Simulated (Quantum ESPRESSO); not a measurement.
## Ba3Mn2O8: which magnetic order is lowest

Does Ba3Mn2O8 prefer parallel or opposed moments?

Method: PBE with U = 4 eV on Mn d (ortho-atomic projectors); plane waves with GBRV 1.5 PBE potentials, no spin-orbit coupling, in Quantum ESPRESSO 7.5.

**1. The starting structure**

It takes space group R-3m (No. 166, trigonal). The conventional cell has a = 5.711 Å, b = 5.711 Å, c = 21.444 Å, α = 90.00°, β = 90.00°, γ = 120.00°. Nearest to Ba lie 12 O at 2.76 to 3.30 Å. Ba has 10 O at 2.62 to 2.91 Å nearest. Nearest to Mn lie 4 O at 1.67 to 1.71 Å. Nearest to O lie 1 Mn at 1.71 Å and 4 Ba at 2.76 to 2.91 Å. Nearest to O lie 1 Mn at 1.67 Å and 4 Ba at 2.62 to 3.30 Å. Farther neighbours and most contacts between anions are not listed.

The cell comes from the Crystallography Open Database.

**2. Run 1 (ferro ++)**

The signs are those of the starting moments on the seeded atoms, the atoms that are given a moment.

The input, pw.in:

```
&CONTROL
  calculation = 'scf'
  prefix = 'pwscf'
  outdir = './tmp'
  pseudo_dir = './pseudo'
  disk_io = 'nowf'
  tprnfor = .true.
  tstress = .true.
/
&SYSTEM
  ibrav = 0
  celldm(1) = 8
  nat = 13
  ntyp = 3
  ecutwfc = 40
  ecutrho = 280
  nbnd = 75
  occupations = 'smearing'
  smearing = 'fd'
  degauss = 0.00367493
  nspin = 2
  starting_magnetization(1) = 0
  starting_magnetization(2) = 0.3
  starting_magnetization(3) = 0
/
&ELECTRONS
  conv_thr = 2.6d-08
  electron_maxstep = 150
  mixing_beta = 0.3
/
ATOMIC_SPECIES
Ba    137.3270 ba_pbe_v1.uspp.F.UPF
Mn     54.9380 mn_pbe_v1.5.uspp.F.UPF
O      15.9990 o_pbe_v1.2.uspp.F.UPF
CELL_PARAMETERS alat
   0.6744819932645    0.3894123603667    1.6884569067852
  -0.6744819932645    0.3894123603667    1.6884569067852
   0.0000000000000   -0.7788247207570    1.6884569067852
ATOMIC_POSITIONS crystal
Ba      0.0000000000    0.0000000000    0.0000000000
Ba      0.2069200000    0.2069200000    0.2069200000
Ba      0.7930800000    0.7930800000    0.7930800000
Mn      0.4070800000    0.4070800000    0.4070800000
Mn      0.5929200000    0.5929200000    0.5929200000
O       0.7271300000    0.7271300000    0.2418800000
O       0.2418800000    0.7271300000    0.7271300000
O       0.7271300000    0.2418800000    0.7271300000
O       0.7581200000    0.2728700000    0.2728700000
O       0.2728700000    0.2728700000    0.7581200000
O       0.2728700000    0.7581200000    0.2728700000
O       0.3291400000    0.3291400000    0.3291400000
O       0.6708600000    0.6708600000    0.6708600000
K_POINTS automatic
6 6 6 0 0 0
HUBBARD {ortho-atomic}
U Mn-3d 4.0000
```

On the command line:

```console
$ OMP_NUM_THREADS=1 mpirun -n 4 pw.x -nk 4 -in pw.in > pw.out
```

The program printed:

```text
Program PWSCF v.7.5 starts

     Message from routine setup:
     using ibrav=0 with symmetry is DISCOURAGED, use correct ibrav instead

     K-points division:     npool     =       4
     Subspace diagonalization in iterative solution of the eigenvalue problem:

     G-vector sticks info
     --------------------
     sticks:   dense  smooth     PW     G-vecs:    dense   smooth      PW
     Sum        3329    1891    569               107819    46555    7565

     Using Slab Decomposition

     bravais-lattice index     =            0
     lattice parameter (alat)  =       8.0000  a.u.
     unit-cell volume          =    1362.3581 (a.u.)^3
     number of atoms/cell      =           13
     number of atomic types    =            3
     number of electrons       =       108.00
     number of Kohn-Sham states=           75
     kinetic-energy cutoff     =      40.0000  Ry
     charge density cutoff     =     280.0000  Ry
     scf convergence threshold =      2.6E-08
     mixing beta               =       0.3000
     number of iterations used =            8  plain     mixing
     Exchange-correlation= SLA  PW   PBE  PBE
                           (   1   4   3   4   0   0   0)
     Hubbard projectors: ortho-atomic
     Hubbard parameters of DFT+U (Dudarev formulation) in eV:
     U(Mn-3d) =  4.0000

     Internal variables: lda_plus_u =T, lda_plus_u_kind = 0

     Internal variables: orbital_resolved =F, hub_pot_fix =F, apply_U = F

     celldm(1)=   8.000000  celldm(2)=   0.000000  celldm(3)=   0.000000
     celldm(4)=   0.000000  celldm(5)=   0.000000  celldm(6)=   0.000000

     crystal axes: (cart. coord. in units of alat)
               a(1) = (   0.674482   0.389412   1.688457 )
               a(2) = (  -0.674482   0.389412   1.688457 )
               a(3) = (   0.000000  -0.778825   1.688457 )

     reciprocal axes: (cart. coord. in units 2 pi/alat)
               b(1) = (  0.741310  0.427995  0.197419 )
               b(2) = ( -0.741310  0.427995  0.197419 )
               b(3) = ( -0.000000 -0.855991  0.197419 )

     PseudoPot. # 1 for Ba read from file:
     ba_pbe_v1.uspp.F.UPF
     Pseudo is Ultrasoft + core correction, Zval = 10.0
     Generated by new atomic code, or converted to UPF format
     Using radial grid of  907 points,  7 beta functions with:
                l(1) =   0
                l(2) =   0
                l(3) =   1
                l(4) =   1
                l(5) =   2
                l(6) =   2
                l(7) =   3
     Q(r) pseudized with  6 coefficients,  rinner =    1.700   1.700   1.700
                                                       1.700   1.700   1.700
                                                       1.700

     PseudoPot. # 2 for Mn read from file:
     mn_pbe_v1.5.uspp.F.UPF
     Pseudo is Ultrasoft + core correction, Zval = 15.0
     Generated by new atomic code, or converted to UPF format
     Using radial grid of  859 points,  6 beta functions with:
                l(1) =   0
                l(2) =   0
                l(3) =   1
                l(4) =   1
                l(5) =   2
                l(6) =   2
     Q(r) pseudized with  8 coefficients,  rinner =    0.950   0.950   0.950
                                                       0.950   0.950

     PseudoPot. # 3 for O  read from file:
     o_pbe_v1.2.uspp.F.UPF
     Pseudo is Ultrasoft + core correction, Zval =  6.0
     Generated by new atomic code, or converted to UPF format
     Using radial grid of  737 points,  5 beta functions with:
                l(1) =   0
                l(2) =   0
                l(3) =   1
                l(4) =   1
                l(5) =   2
     Q(r) pseudized with  8 coefficients,  rinner =    0.900   0.900   0.900
                                                       0.900   0.900

     atomic species   valence    mass     pseudopotential
     Ba               10.00   137.32700     Ba( 1.00)
     Mn               15.00    54.93800     Mn( 1.00)
     O                 6.00    15.99900     O ( 1.00)

     Starting magnetic structure
     atomic species   magnetization
     Ba              0.000
     Mn              0.300
     O               0.000

     12 Sym. Ops., with inversion, found

   Cartesian axes

     site n.     atom                  positions (alat units)
         1        Ba     tau(   1) = (   0.0000000   0.0000000   0.0000000  )
         2        Ba     tau(   2) = (   0.0000000  -0.0000000   1.0481265  )
         3        Ba     tau(   3) = (  -0.0000000  -0.0000000   4.0172442  )
         4        Mn     tau(   4) = (  -0.0000000  -0.0000000   2.0620111  )
         5        Mn     tau(   5) = (   0.0000000  -0.0000000   3.0033596  )
         6        O      tau(   6) = (   0.0000000   0.3779247   2.8638593  )
         7        O      tau(   7) = (  -0.3272924  -0.1889623   2.8638593  )
         8        O      tau(   8) = (   0.3272924  -0.1889623   2.8638593  )
         9        O      tau(   9) = (   0.3272924   0.1889623   2.2015114  )
        10        O      tau(  10) = (  -0.0000000  -0.3779247   2.2015114  )
        11        O      tau(  11) = (  -0.3272924   0.1889623   2.2015114  )
        12        O      tau(  12) = (  -0.0000000  -0.0000000   1.6672161  )
        13        O      tau(  13) = (   0.0000000  -0.0000000   3.3981546  )

     number of k points=    32  Fermi-Dirac smearing, width (Ry)=  0.0037
                       cart. coord. in units 2pi/alat
        k(    1) = (   0.0000000   0.0000000   0.0000000), wk =   0.0046296
        k(    2) = (  -0.0000000  -0.1426651   0.0329032), wk =   0.0277778
        k(    3) = (  -0.0000000  -0.2853302   0.0658063), wk =   0.0277778
        k(    4) = (   0.0000000   0.4279953  -0.0987095), wk =   0.0138889
        k(    5) = (  -0.1235516  -0.0713326   0.0658063), wk =   0.0277778
        [... 27 further k-points ...]

     Dense  grid:   107819 G-vectors     FFT dimensions: (  80,  80,  80)

     Smooth grid:    46555 G-vectors     FFT dimensions: (  60,  60,  60)

     Check: negative core charge=   -0.000018
     Generating pointlists ...
     new r_m :   0.2554 (alat units)  2.0430 (a.u.) for type    1
     new r_m :   0.1629 (alat units)  1.3028 (a.u.) for type    2
     new r_m :   0.1629 (alat units)  1.3028 (a.u.) for type    3

     Initial potential from superposition of free atoms

     starting charge     106.9548, renormalised to     108.0000

     negative rho (up, down):  1.429E-01 1.430E-01

     STARTING HUBBARD OCCUPATIONS:

     =================== HUBBARD OCCUPATIONS ===================
     ------------------------ ATOM    4 ------------------------
     Tr[ns(  4)] (up, down, total) =   5.00000  0.00000  5.00000
     Atomic magnetic moment for atom   4 =   5.00000
     [... lines left out ...]
     ------------------------ ATOM    5 ------------------------
     Tr[ns(  5)] (up, down, total) =   5.00000  0.00000  5.00000
     Atomic magnetic moment for atom   5 =   5.00000
     [... lines left out ...]
     Number of occupied Hubbard levels =   10.0000

     Atomic wfc used for Hubbard projectors are orthogonalized

     Starting wfcs are   97 randomized atomic wfcs

     Self-consistent Calculation

     iteration #  1     ecut=    40.00 Ry     beta= 0.30
     Davidson diagonalization with overlap
     ethr =  1.00E-02,  avg # of iterations =  2.0

     =================== HUBBARD OCCUPATIONS ===================
     ------------------------ ATOM    4 ------------------------
     Tr[ns(  4)] (up, down, total) =   3.11725  0.54926  3.66651
     Atomic magnetic moment for atom   4 =   2.56800
     [... lines left out ...]
     ------------------------ ATOM    5 ------------------------
     Tr[ns(  5)] (up, down, total) =   3.11725  0.54926  3.66651
     Atomic magnetic moment for atom   5 =   2.56800
     [... lines left out ...]
     Number of occupied Hubbard levels =    7.3330

     negative rho (up, down):  1.395E-01 1.397E-01

     total energy              =    -890.34719376 Ry
     estimated scf accuracy    <       6.79253748 Ry

     total magnetization       =     4.00 Bohr mag/cell
     absolute magnetization    =     6.14 Bohr mag/cell

     iteration #  2     ecut=    40.00 Ry     beta= 0.30
     Davidson diagonalization with overlap
     ethr =  6.29E-03,  avg # of iterations =  2.5

     negative rho (up, down):  1.381E-01 1.383E-01

     total energy              =    -891.16599092 Ry
     estimated scf accuracy    <       6.09583254 Ry

     total magnetization       =     4.00 Bohr mag/cell
     absolute magnetization    =     5.68 Bohr mag/cell

     iteration #  3     ecut=    40.00 Ry     beta= 0.30
     Davidson diagonalization with overlap
     ethr =  5.64E-03,  avg # of iterations =  1.0

     negative rho (up, down):  1.355E-01 1.359E-01

     total energy              =    -892.01185562 Ry
     estimated scf accuracy    <       0.62351781 Ry

     total magnetization       =     4.00 Bohr mag/cell
     absolute magnetization    =     5.70 Bohr mag/cell

     [... further iterations left out ...]

     iteration # 13     ecut=    40.00 Ry     beta= 0.30
     Davidson diagonalization with overlap
     ethr =  2.33E-09,  avg # of iterations =  2.6

     negative rho (up, down):  1.309E-01 1.313E-01

     total energy              =    -892.15062441 Ry
     estimated scf accuracy    <       0.00000067 Ry

     total magnetization       =     4.00 Bohr mag/cell
     absolute magnetization    =     4.81 Bohr mag/cell

     iteration # 14     ecut=    40.00 Ry     beta= 0.30
     Davidson diagonalization with overlap
     ethr =  6.20E-10,  avg # of iterations =  2.0

     negative rho (up, down):  1.309E-01 1.313E-01

     total energy              =    -892.15062503 Ry
     estimated scf accuracy    <       0.00000008 Ry

     total magnetization       =     4.00 Bohr mag/cell
     absolute magnetization    =     4.81 Bohr mag/cell

     iteration # 15     ecut=    40.00 Ry     beta= 0.30
     Davidson diagonalization with overlap
     ethr =  7.84E-11,  avg # of iterations =  2.0

     negative rho (up, down):  1.309E-01 1.313E-01

     total energy              =    -892.15062526 Ry
     estimated scf accuracy    <       0.00000003 Ry

     total magnetization       =     4.00 Bohr mag/cell
     absolute magnetization    =     4.81 Bohr mag/cell

     iteration # 16     ecut=    40.00 Ry     beta= 0.30
     Davidson diagonalization with overlap
     ethr =  3.22E-11,  avg # of iterations =  2.0

     negative rho (up, down):  1.309E-01 1.313E-01

     Magnetic moment per site  (integrated on atomic sphere of radius R)
     atom   1 (R=0.255)  charge=  6.2483  magn=  0.0050
     atom   2 (R=0.255)  charge=  6.2565  magn=  0.0022
     atom   3 (R=0.255)  charge=  6.2565  magn=  0.0022
     atom   4 (R=0.163)  charge= 10.9695  magn=  1.6176
     atom   5 (R=0.163)  charge= 10.9695  magn=  1.6176
     atom   6 (R=0.163)  charge=  4.5926  magn=  0.0001
     atom   7 (R=0.163)  charge=  4.5926  magn=  0.0001
     atom   8 (R=0.163)  charge=  4.5926  magn=  0.0001
     atom   9 (R=0.163)  charge=  4.5926  magn=  0.0001
     atom  10 (R=0.163)  charge=  4.5926  magn=  0.0001
     atom  11 (R=0.163)  charge=  4.5926  magn=  0.0001
     atom  12 (R=0.163)  charge=  4.5851  magn= -0.0072
     atom  13 (R=0.163)  charge=  4.5851  magn= -0.0072

     End of self-consistent calculation

     =================== HUBBARD OCCUPATIONS ===================
     ------------------------ ATOM    4 ------------------------
     Tr[ns(  4)] (up, down, total) =   3.54870  1.63477  5.18347
     Atomic magnetic moment for atom   4 =   1.91393
     [... lines left out ...]
     ------------------------ ATOM    5 ------------------------
     Tr[ns(  5)] (up, down, total) =   3.54870  1.63477  5.18347
     Atomic magnetic moment for atom   5 =   1.91393
     [... lines left out ...]
     Number of occupied Hubbard levels =   10.3669

     [... lines left out ...]
     the Fermi energy is     9.1160 ev

!    total energy              =    -892.15062545 Ry
     estimated scf accuracy    <          4.7E-09 Ry
     smearing contrib. (-TS)   =      -0.00000000 Ry
     internal energy E=F+TS    =    -892.15062545 Ry

     The total energy is F=E-TS. E is the sum of the following terms:
     one-electron contribution =    -467.27644246 Ry
     hartree contribution      =     288.38971808 Ry
     xc contribution           =    -194.71752419 Ry
     ewald contribution        =    -519.08724714 Ry
     Hubbard energy            =       0.54087025 Ry

     total magnetization       =     4.00 Bohr mag/cell
     absolute magnetization    =     4.81 Bohr mag/cell

     convergence has been achieved in  16 iterations

     negative rho (up, down):  1.309E-01 1.313E-01

     Forces acting on atoms (cartesian axes, Ry/au):

     atom    1 type  1   force =     0.00000000   -0.00000000    0.00000000
     atom    2 type  1   force =     0.00000000    0.00000000    0.00009873
     atom    3 type  1   force =    -0.00000000    0.00000000   -0.00009873
     atom    4 type  2   force =     0.00000000    0.00000000    0.00938029
     atom    5 type  2   force =    -0.00000000   -0.00000000   -0.00938029
     atom    6 type  3   force =     0.00000000    0.01110083   -0.00414773
     atom    7 type  3   force =    -0.00961360   -0.00555042   -0.00414773
     atom    8 type  3   force =     0.00961360   -0.00555042   -0.00414773
     atom    9 type  3   force =     0.00961360    0.00555042    0.00414773
     atom   10 type  3   force =    -0.00000000   -0.01110083    0.00414773
     atom   11 type  3   force =    -0.00961360    0.00555042    0.00414773
     atom   12 type  3   force =    -0.00000000    0.00000000   -0.02359808
     atom   13 type  3   force =     0.00000000   -0.00000000    0.02359808

     Total force =     0.046177     Total SCF correction =     0.000105

     Computing stress (Cartesian axis) and pressure

     negative rho (up, down):  1.309E-01 1.313E-01
          total   stress  (Ry/bohr**3)                   (kbar)     P=       39.35
   0.00024862  -0.00000000   0.00000000           36.57       -0.00        0.00
  -0.00000000   0.00024862   0.00000000           -0.00       36.57        0.00
   0.00000000   0.00000000   0.00030522            0.00        0.00       44.90

=------------------------------------------------------------------------------=
   JOB DONE.
=------------------------------------------------------------------------------=
```

The job ended after 9 min (4 MPI ranks of Intel Xeon at 2.70GHz, shared host; peak memory 1.9 GiB).

Spin moment in the atom's sphere by atom:

```csv
atom,spin moment in the atom's sphere (μB)
Ba1,0.01
Ba2,0.00
Ba3,0.00
Mn4,1.62
Mn5,1.62
O6,0.00
O7,0.00
O8,0.00
O9,0.00
O10,0.00
O11,0.00
O12,-0.01
O13,-0.01
```

This step gave:

* smearing term TS: 3.13e-8 eV
* pressure: 3.935 GPa
* magnetization: 4 μB
* absolute magnetization: 4.809 μB
* final state: ferromagnetic

(Part 1 of 2 ends here.)

[Logs and program files are shortened in this print: banners, set-up blocks, solver, clock and traceback lines can be left out without a mark of their own.]

[Logs are printed without paths, hosts, clocks, repeated set-up lines and the standing remarks that a program may print on its own settings, such as how far it seeks lower states.]

[Hosts, paths, dates, database ids (printed as entryN), source tags and the programs' standing remarks are cut or masked in the printed files.]

[Where a cell is said to come from a database of computed structures, the database is the Materials Project.]
